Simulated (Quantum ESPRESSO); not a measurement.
# Monolayer T-PtSe2: surface electronic structure, part 7 of 12

Wanted: the bands by layer, the work function or ionisation potential, and valence spectra of monolayer T-PtSe2.

From the literature, measured:
- Band energy, conduction band minimum above the Fermi level, 1 ML: 0.24 eV (scanning tunnelling spectroscopy; MBE-grown monolayer islands on bilayer graphene; relative to Fermi level, set by substrate work function and charge transfer from graphene; average over islands). “Atomic-layer controlled THz Spintronic emission from Epitaxially grown Two dimensional PtSe2/ferromagnet heterostructures”, 2023, arxiv:2305.06895.
- Core-level shift, Se 3d shift between 1H and 1T PtSe2 (magnitude; sign not stated in text): 0.4 eV (in-situ synchrotron XPS; 1T monolayer on Pt(111) annealed at 400 C to the 1H/1T pattern; Mixed 1H/1T film with Se loss on Pt(111); new peaks assigned to 1H by analogy with MoTe2; sign of shift not stated.). “Intrinsically patterned two-dimensional materials for selective adsorption of molecules and nanoclusters”, 2020, arxiv:2004.02433.
- Band energy, valence band maximum of the first layer, energy below the Fermi level: 1.47 eV (scanning tunnelling spectroscopy; MBE-grown first layer on HOPG; 77 K; Relative to the Fermi level, which depends on substrate and doping; not an intrinsic band energy). “Precise Layer-Dependent Electronic Structure of MBE-Grown PtSe2”, 2021, arxiv:2105.03334.

Quantum ESPRESSO 7.5; DFT, PBE, plane waves, ultrasoft GBRV pseudopotentials, scalar-relativistic (the session's first sound run).

So far, gap on the k-mesh (eV): step 5 (relaxation) 1.66; step 6 (self-consistent run) 1.40.

**8. Bands by layer (continued)**

Peaks of A(k,E) at the labelled points: for each region the eleven nearest the zero at most, each over 6 % of that point's highest, and the highest may be left out; weight and spread sum the levels within three half widths or 0.3 eV, so near peaks share levels. Peaks of the spectral function, the first 40 of 63 rows:

```
point  weight on  E (eV)  A (1/eV)  weight near the peak  rms spread of levels (eV)
    K      total   -5.19     2.382                     3                      0.184
    K      total   -4.87     3.612                     3                      0.184
    K      total   -3.43     3.405                     2                          0
    K      total   -2.47     2.422                     2                      0.138
    K      total   -2.29     2.397                     2                      0.138
    K      total   -0.97     3.293                     2                          0
    K      total    1.81     3.218                     2                          0
    K        top   -5.21     0.095                  0.11                      0.189
    K        top   -4.87     0.132                  0.11                      0.189
    K        top   -3.43     0.337                 0.205                          0
    K        top   -2.23      0.17                 0.099                      0.061
    K        top   -0.97     0.299                 0.183                          0
    K        top    1.81     0.406                 0.253                          0
    K     middle   -4.87     2.993                 2.467                      0.182
    K     middle   -3.43     2.442                  1.42                          0
    K     middle   -2.49     2.058                 1.566                      0.134
    K     middle   -0.97     2.468                   1.5                          0
    K     middle    1.81     2.042                 1.267                          0
    Γ      total   -5.07     4.807                     3                      0.003
    Γ      total   -2.83     3.275                     2                          0
    Γ      total   -1.23     1.897                     1                          0
    Γ      total   -0.61     2.102                     1                          0
    Γ      total   -0.01     3.425                     3                      0.286
    Γ      total    2.99     3.265                     2                          0
    Γ      total    4.49     1.879                     1                          0
    Γ        top   -5.07     0.257                  0.16                      0.002
    Γ        top   -1.23     0.217                 0.109                          0
    Γ        top   -0.61     0.413                 0.233                          0
    Γ        top   -0.01     0.273                 0.376                      0.295
    Γ        top    2.99     0.294                 0.175                          0
    Γ        top    4.49     0.492                 0.282                          0
    Γ        top    5.25      0.52                  0.46                       0.18
    Γ     middle   -5.07     3.958                 2.471                      0.003
    Γ     middle   -2.83     3.191                 1.966                          0
    Γ     middle   -1.23     1.315                 0.708                          0
    Γ     middle   -0.59     1.096                 1.778                      0.268
    Γ     middle   -0.01     2.216                 1.778                      0.268
    Γ     middle    2.99     2.036                  1.26                          0
    Γ     middle    4.49      0.49                 0.244                          0
    M      total   -6.07     1.666                     1                          0
```

States with weight above 0.08 nearest the zero at K of the zone, within the window kept, -6.1 to 5.4 eV (levels that the program groups as degenerate share a row):

```
E (eV)  weight, total  weight, top  weight, middle
 -5.25           1.00         0.04            0.80
 -4.86           2.00         0.07            1.67
 -3.43           2.00         0.20            1.42
 -2.51           1.00         0.01            0.97
 -2.24           1.00         0.09            0.59
 -0.96           2.00         0.18            1.50
  1.80           2.00         0.25            1.27
```

States with weight above 0.08 nearest the zero at Γ of the zone, within the window kept, -6.1 to 5.4 eV (levels that the program groups as degenerate share a row):

```
E (eV)  weight, total  weight, top  weight, middle
 -5.08           2.00         0.02            1.86
 -5.08           1.00         0.14            0.61
 -2.84           2.00         0.01            1.97
 -1.24           1.00         0.11            0.71
 -0.61           1.00         0.23            0.47
  0.00           2.00         0.14            1.31
  2.98           2.00         0.17            1.26
  4.48           1.00         0.28            0.24
  5.23           1.00         0.25            0.24
```

States with weight above 0.08 nearest the zero at M of the zone, within the window kept, -6.1 to 5.4 eV (levels that the program groups as degenerate share a row):

```
E (eV)  weight, total  weight, top  weight, middle
 -4.63           1.00         0.02            0.90
 -3.93           1.00         0.08            0.74
 -3.76           1.00         0.10            0.61
 -2.30           1.00         0.00            0.99
 -2.29           1.00         0.04            0.87
 -1.94           1.00         0.04            0.88
 -1.81           1.00         0.06            0.72
 -1.41           1.00         0.20            0.45
  2.41           1.00         0.13            0.69
  2.73           1.00         0.10            0.61
```

**9. With spin–orbit coupling: self-consistent run**

This step: DFT, PBE, plane waves, norm-conserving PseudoDojo pseudopotentials, with spin-orbit coupling (Quantum ESPRESSO 7.5).

Spin–orbit coupling splits and shifts levels of heavy atoms, so the bands are solved again with spinors.

File scf.in:

```
&control
  calculation = 'scf'
  prefix = 'pes'
  outdir = './tmp'
  pseudo_dir = './pp'
  tprnfor = .true.
/
&system
  ibrav = 0
  nat = 3
  ntyp = 2
  ecutwfc = 86.0
  ecutrho = 344.0
  occupations = 'smearing'
  nbnd = 66
  smearing = 'fd'
  degauss = 0.00147
  noncolin = .true.
  lspinorb = .true.
/
&electrons
  conv_thr = 3e-09
  mixing_beta = 0.3
  electron_maxstep = 120
  mixing_mode = 'local-TF'
/
ATOMIC_SPECIES
Se 78.9710 Se.upf
Pt 195.0840 Pt.upf
CELL_PARAMETERS angstrom
 3.723999940 0.000000000 0.000000000
 -1.861999970 3.225077040 0.000000000
 0.000000000 0.000000000 17.531001550
ATOMIC_POSITIONS crystal
Se 0.333333330 0.666666670 0.574849780
Pt 0.000000000 0.000000000 0.500000000
Se 0.666666670 0.333333330 0.425150220
K_POINTS automatic
12 12 1 0 0 0
```

Run with:

```bash
$ OMP_NUM_THREADS=1 mpirun -n 8 pw.x -nk 8 -in scf.in > scf.out
```

Log:

```text
[banner, memory and clock lines left out]
Program PWSCF v.7.5 starts

          URL

     Message from routine setup:
     using ibrav=0 with symmetry is DISCOURAGED, use correct ibrav instead

     G-vector sticks info

     bravais-lattice index     =            0
     lattice parameter (alat)  =       7.0373  a.u.
     unit-cell volume          =    1420.8659 (a.u.)^3
     number of atoms/cell      =            3
     number of atomic types    =            2
     number of electrons       =        50.00
     number of Kohn-Sham states=           66
     kinetic-energy cutoff     =      86.0000  Ry
     charge density cutoff     =     344.0000  Ry
     scf convergence threshold =      3.0E-09
     mixing beta               =       0.3000
     number of iterations used =            8  local-TF  mixing
     Exchange-correlation= PBE
                           (   1   4   3   4   0   0   0)
     Non magnetic calculation with spin-orbit

     celldm(1)=   7.037340  celldm(2)=   0.000000  celldm(3)=   0.000000
     celldm(4)=   0.000000  celldm(5)=   0.000000  celldm(6)=   0.000000

     crystal axes: (cart. coord. in units of alat)
               a(1) = (   1.000000   0.000000   0.000000 )
               a(2) = (  -0.500000   0.866025   0.000000 )
               a(3) = (   0.000000   0.000000   4.707573 )

     reciprocal axes: (cart. coord. in units 2 pi/alat)
               b(1) = (  1.000000  0.577351 -0.000000 )
               b(2) = (  0.000000  1.154701  0.000000 )
               b(3) = (  0.000000 -0.000000  0.212424 )

     PseudoPot. # 1 for Se read from file:
     ./pp/Se.upf
     Pseudo is Norm-conserving + core correction, Zval = 16.0
     Generated using ONCVPSP code by D. R. Hamann
     Using radial grid of 1214 points, 10 beta functions with:
                l(1) =   0
                l(2) =   0
                l(3) =   1
                l(4) =   1
                l(5) =   1
                l(6) =   1
                l(7) =   2
                l(8) =   2
                l(9) =   2
               l(10) =   2

     PseudoPot. # 2 for Pt read from file:
     ./pp/Pt.upf
     Pseudo is Norm-conserving + core correction, Zval = 18.0
     Generated using ONCVPSP code by D. R. Hamann
     Using radial grid of 1374 points, 14 beta functions with:
                l(1) =   0
                l(2) =   0
                l(3) =   1
                l(4) =   1
                l(5) =   1
                l(6) =   1
                l(7) =   2
                l(8) =   2
                l(9) =   2
               l(10) =   2
               l(11) =   3
               l(12) =   3
               l(13) =   3
               l(14) =   3

     atomic species   valence    mass     pseudopotential
     Se               16.00    78.97100     Se( 1.00)
     Pt               18.00   195.08400     Pt( 1.00)

     12 Sym. Ops., with inversion, found

   Cartesian axes

     site n.     atom                  positions (alat units)
         1        Se     tau(   1) = (  -0.0000000   0.5773500   2.7061473  )
         2        Pt     tau(   2) = (   0.0000000   0.0000000   2.3537865  )
         3        Se     tau(   3) = (   0.5000000   0.2886750   2.0014257  )

     number of k points=    19  Fermi-Dirac smearing, width (Ry)=  0.0015
                       cart. coord. in units 2pi/alat
        k(    1) = (   0.0000000   0.0000000   0.0000000), wk =   0.0069444
        k(    2) = (   0.0000000   0.0962251   0.0000000), wk =   0.0416667
        k(    3) = (   0.0000000   0.1924502   0.0000000), wk =   0.0416667
        k(    4) = (   0.0000000   0.2886753   0.0000000), wk =   0.0416667
        k(    5) = (   0.0000000   0.3849004   0.0000000), wk =   0.0416667
        k(    6) = (   0.0000000   0.4811254   0.0000000), wk =   0.0416667
        k(    7) = (   0.0000000  -0.5773505   0.0000000), wk =   0.0208333
        k(    8) = (   0.0833333   0.1443376   0.0000000), wk =   0.0416667
        k(    9) = (   0.0833333   0.2405627   0.0000000), wk =   0.0833333
        k(   10) = (   0.0833333   0.3367878   0.0000000), wk =   0.0833333
        k(   11) = (   0.0833333   0.4330129   0.0000000), wk =   0.0833333
        k(   12) = (   0.0833333   0.5292380   0.0000000), wk =   0.0833333
        k(   13) = (   0.1666667   0.2886753   0.0000000), wk =   0.0416667
        k(   14) = (   0.1666667   0.3849004   0.0000000), wk =   0.0833333
        k(   15) = (   0.1666667   0.4811254   0.0000000), wk =   0.0833333
        k(   16) = (   0.1666667   0.5773505   0.0000000), wk =   0.0416667
        k(   17) = (   0.2500000   0.4330129   0.0000000), wk =   0.0416667
        k(   18) = (   0.2500000   0.5292380   0.0000000), wk =   0.0833333
        k(   19) = (   0.3333333   0.5773505   0.0000000), wk =   0.0138889

     Dense  grid:   153009 G-vectors     FFT dimensions: (  45,  45, 200)

     Initial potential from superposition of free atoms

     starting charge      49.9997, renormalised to      50.0000

     negative rho (up, down):  1.604E-05 0.000E+00
     Starting wfcs are   56 randomized atomic wfcs +   10 random wfcs

     per-process dynamical memory:   361.6 Mb

     Self-consistent Calculation

     iteration #  1     ecut=    86.00 Ry     beta= 0.30
     Davidson diagonalization with overlap
     ethr =  1.00E-02,  avg # of iterations =  8.4

     Threshold (ethr) on eigenvalues was too large:
     Diagonalizing with lowered threshold

     Davidson diagonalization with overlap
     ethr =  6.54E-04,  avg # of iterations =  3.5

     negative rho (up, down):  3.069E-05 0.000E+00

     total energy              =    -746.58138107 Ry
     estimated scf accuracy    <       0.32595264 Ry

     iteration #  2     ecut=    86.00 Ry     beta= 0.30
     Davidson diagonalization with overlap
     ethr =  6.52E-04,  avg # of iterations =  1.0

     negative rho (up, down):  9.594E-06 0.000E+00

     total energy              =    -746.55490796 Ry
     estimated scf accuracy    <       0.11078142 Ry

     iteration #  3     ecut=    86.00 Ry     beta= 0.30
     Davidson diagonalization with overlap
     ethr =  2.22E-04,  avg # of iterations =  5.3

     total energy              =    -746.57076192 Ry
     estimated scf accuracy    <       0.00318820 Ry

     iteration #  4     ecut=    86.00 Ry     beta= 0.30
     Davidson diagonalization with overlap
     ethr =  6.38E-06,  avg # of iterations =  9.3

     total energy              =    -746.57086775 Ry
     estimated scf accuracy    <       0.00075794 Ry

     iteration #  5     ecut=    86.00 Ry     beta= 0.30
     Davidson diagonalization with overlap
     ethr =  1.52E-06,  avg # of iterations =  3.3

     total energy              =    -746.57091712 Ry
     estimated scf accuracy    <       0.00007389 Ry

     iteration #  6     ecut=    86.00 Ry     beta= 0.30
     Davidson diagonalization with overlap
     ethr =  1.48E-07,  avg # of iterations =  4.2

     total energy              =    -746.57090233 Ry
     estimated scf accuracy    <       0.00007458 Ry

     iteration #  7     ecut=    86.00 Ry     beta= 0.30
     Davidson diagonalization with overlap
     ethr =  1.48E-07,  avg # of iterations =  3.5

     total energy              =    -746.57091654 Ry
     estimated scf accuracy    <       0.00001876 Ry

     iteration #  8     ecut=    86.00 Ry     beta= 0.30
     Davidson diagonalization with overlap
     ethr =  3.75E-08,  avg # of iterations =  2.0

     total energy              =    -746.57091842 Ry
     estimated scf accuracy    <       0.00000288 Ry

     iteration #  9     ecut=    86.00 Ry     beta= 0.30
     Davidson diagonalization with overlap
     ethr =  5.76E-09,  avg # of iterations =  2.2

     total energy              =    -746.57092183 Ry
     estimated scf accuracy    <       0.00000630 Ry

     iteration # 10     ecut=    86.00 Ry     beta= 0.30
     Davidson diagonalization with overlap
     ethr =  5.76E-09,  avg # of iterations =  2.9

     total energy              =    -746.57092282 Ry
     estimated scf accuracy    <       0.00000039 Ry

     iteration # 11     ecut=    86.00 Ry     beta= 0.30
     Davidson diagonalization with overlap
     ethr =  7.71E-10,  avg # of iterations =  2.5

     total energy              =    -746.57092338 Ry
     estimated scf accuracy    <       0.00000004 Ry

     iteration # 12     ecut=    86.00 Ry     beta= 0.30
     Davidson diagonalization with overlap
     ethr =  7.72E-11,  avg # of iterations =  5.8

     total energy              =    -746.57092339 Ry
     estimated scf accuracy    <       0.00000001 Ry

     iteration # 13     ecut=    86.00 Ry     beta= 0.30
     Davidson diagonalization with overlap
     ethr =  2.12E-11,  avg # of iterations =  1.3

     End of self-consistent calculation

          k = 0.0000 0.0000 0.0000 ( 19219 PWs)   bands (ev):

   -98.7345 -98.7345 -64.0104 -64.0104 -49.0773 -49.0773 -49.0313 -49.0313
   -48.3024 -48.3024 -48.2919 -48.2919 -48.2532 -48.2532 -48.2474 -48.2474
   -47.4183 -47.4183 -47.4161 -47.4161 -47.3764 -47.3764 -47.3702 -47.3702
   -47.3553 -47.3553 -47.3544 -47.3544 -14.4104 -14.4104 -12.6127 -12.6127
    -5.7661  -5.7661  -5.6212  -5.6212  -5.3543  -5.3543  -3.3680  -3.3680
    -3.1609  -3.1609  -1.5435  -1.5435  -1.1266  -1.1266  -0.5474  -0.5474
    -0.1893  -0.1893   2.5604   2.5604   2.6137   2.6137   4.1368   4.1368
     4.8641   4.8641   5.1991   5.1991   5.4433   5.4433   6.7305   6.7305
     7.3512   7.3512

          k = 0.0000 0.0962 0.0000 ( 19148 PWs)   bands (ev):

   -98.7345 -98.7345 -64.0105 -64.0105 -49.0776 -49.0776 -49.0315 -49.0315
   -48.3021 -48.3021 -48.2925 -48.2925 -48.2529 -48.2529 -48.2476 -48.2476
   -47.4182 -47.4182 -47.4162 -47.4162 -47.3763 -47.3763 -47.3705 -47.3705
   -47.3551 -47.3551 -47.3544 -47.3544 -14.3360 -14.3360 -12.6184 -12.6184
    -5.7495  -5.7495  -5.5711  -5.5711  -5.3159  -5.3159  -3.4462  -3.4462
    -3.2429  -3.2429  -1.8271  -1.8271  -0.9928  -0.9928  -0.5335  -0.5335
    -0.2211  -0.2211   2.0884   2.0884   2.4762   2.4762   4.3944   4.3944
     5.0573   5.0573   5.5725   5.5725   5.5975   5.5975   6.7684   6.7684
     7.3909   7.3909

          k = 0.0000 0.1925 0.0000 ( 19162 PWs)   bands (ev):

[...]
7.5272   7.5272

          k = 0.0000 0.2887 0.0000 ( 19172 PWs)   bands (ev):

[...]
7.8395   7.8395

          k = 0.0000 0.3849 0.0000 ( 19118 PWs)   bands (ev):

[...]
8.2582   8.2582

          k = 0.0000 0.4811 0.0000 ( 19128 PWs)   bands (ev):

[...]
8.4562   8.4563

          k = 0.0000-0.5774 0.0000 ( 19108 PWs)   bands (ev):

[...]
8.3592   8.3593

          k = 0.0833 0.1443 0.0000 ( 19135 PWs)   bands (ev):

[...]
7.5116   7.5119

          k = 0.0833 0.2406 0.0000 ( 19173 PWs)   bands (ev):

[...]
7.7138   7.7138

          k = 0.0833 0.3368 0.0000 ( 19156 PWs)   bands (ev):

[...]
8.1110   8.1111

          k = 0.0833 0.4330 0.0000 ( 19136 PWs)   bands (ev):

[...]
8.4645   8.4645

          k = 0.0833 0.5292 0.0000 ( 19117 PWs)   bands (ev):

[...]
8.4906   8.4907

          k = 0.1667 0.2887 0.0000 ( 19143 PWs)   bands (ev):

[...]
8.1364   8.1364

          k = 0.1667 0.3849 0.0000 ( 19136 PWs)   bands (ev):

[...]
8.3212   8.3212

          k = 0.1667 0.4811 0.0000 ( 19137 PWs)   bands (ev):

[...]
8.7095   8.7095

          k = 0.1667 0.5774 0.0000 ( 19106 PWs)   bands (ev):

[...]
8.7642   8.7642

          k = 0.2500 0.4330 0.0000 ( 19112 PWs)   bands (ev):

[...]
8.6769   8.6771

          k = 0.2500 0.5292 0.0000 ( 19084 PWs)   bands (ev):

[...]
8.9685   8.9685

          k = 0.3333 0.5774 0.0000 ( 19026 PWs)   bands (ev):

   -98.7343 -98.7343 -64.0120 -64.0120 -49.0821 -49.0821 -49.0358 -49.0358
   -48.3017 -48.3017 -48.2971 -48.2971 -48.2514 -48.2514 -48.2481 -48.2481
   -47.4170 -47.4170 -47.4163 -47.4163 -47.3755 -47.3755 -47.3742 -47.3742
   -47.3542 -47.3542 -47.3531 -47.3531 -12.7867 -12.7867 -12.7299 -12.7299
    -5.6843  -5.6843  -5.4466  -5.4466  -5.2642  -5.2642  -4.1676  -4.1676
    -3.6782  -3.6782  -2.9326  -2.9326  -2.6672  -2.6672  -1.3985  -1.3985
    -1.2267  -1.2267   1.4271   1.4271   1.4360   1.4360   5.6947   5.6947
     7.6222   7.6222   7.8514   7.8514   8.4107   8.4107   8.5893   8.5893
     9.0937   9.0937

     the Fermi energy is     0.4156 ev

!    total energy              =    -746.57092339 Ry
     estimated scf accuracy    <          2.6E-09 Ry
     smearing contrib. (-TS)   =      -0.00000000 Ry
     internal energy E=F+TS    =    -746.57092339 Ry

     The total energy is F=E-TS. E is the sum of the following terms:
     one-electron contribution =   -2757.17701106 Ry
     hartree contribution      =    1371.18928771 Ry
     xc contribution           =    -144.44333749 Ry
     ewald contribution        =     783.86013745 Ry

     convergence has been achieved in  13 iterations

     Forces acting on atoms (cartesian axes, Ry/au):

     atom    1 type  1   force =     0.00000000    0.00000000    0.00519480
     atom    2 type  2   force =     0.00000000   -0.00000000    0.00000000
     atom    3 type  1   force =     0.00000000    0.00000000   -0.00519480

     Total force =     0.007347     Total SCF correction =     0.000108

     XML data file, charge density, pseudopotentials, collected wavefunctions

                                        0.00s GPU  (     201 calls)
```

It took 3.4 min on 8 MPI ranks of Arm Neoverse V2, shared host.

Numbers from this step:

```
free energy       : -10157.6149 eV
Fermi energy      : 0.4156 eV
gap on the k-mesh : 1.222 eV
```

(Continued in part 8 of 12.)

[Logs are printed without paths, hosts, clocks, repeated set-up lines and the standing remarks that a program may print on its own settings, such as how far it seeks lower states.]

[Hosts, paths, dates, database ids (printed as entryN), source tags and the programs' standing remarks are cut or masked in the printed files.]

[Maps of the electrostatic potential energy from the unnamed code leave out the sawtooth potential of an applied field or a dipole correction, so their vacuum need not be flat; work functions include it.]
